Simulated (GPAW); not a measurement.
Planning a run of GPAW 26.7.0 on NaI (Fm-3m). The input:

```python
import json
import numpy as np
from gpaw.mpi import world
from gpaw.response.g0w0 import G0W0

gw = G0W0('full.gpw',
    filename='gw',
    kpts=[0],
    bands=(5, 9),
    ecut=100,
    nbands=153,
    integrate_gamma='WS',
    ppa=True)
gw.calculate()
res = {mode: {k: v for k, v in r.items() if k != 'sigma_eskwn'}
       for mode, r in gw.all_results.items()}

if world.rank == 0:
    with open('result.json', 'w') as f:
        json.dump(res, f, default=lambda x: x.tolist())
```

```sh
mpirun -n 4 gpaw python run.py
```

The stored states that it reads are on a 4×4×4 mesh. Symmetry: Fm-3m, No. 225, cubic system. The conventional cell has a = 6.473 Å, b = 6.473 Å, c = 6.473 Å, α = 90.00°, β = 90.00°, γ = 90.00°. Nearest to Na lie 6 I at 3.24 Å. I has 6 Na at 3.24 Å nearest. Farther neighbours and most contacts between anions are not listed.

How long will it take on 4 MPI ranks of Arm Neoverse V2, shared host, and how much memory?

It took 24 s; on shared hardware allow 12 s to 47 s. Peak host memory was 1.1 GiB.

The screening grows as filled bands × empty bands × pairs of k points, times the square of the screening basis for the matrix.

[Paths, hosts, dates, memory and timing lines, banners, echoed tables and standing remarks are left out of the program output.]

[Logs are printed without paths, hosts, clocks, repeated set-up lines and the standing remarks that a program may print on its own settings, such as how far it seeks lower states.]

[Runs of the session that timed out or met a known fault of the program may be left out.]

[Hosts, paths, dates, database ids (printed as entryN), source tags and the programs' standing remarks are cut or masked in the printed files.]
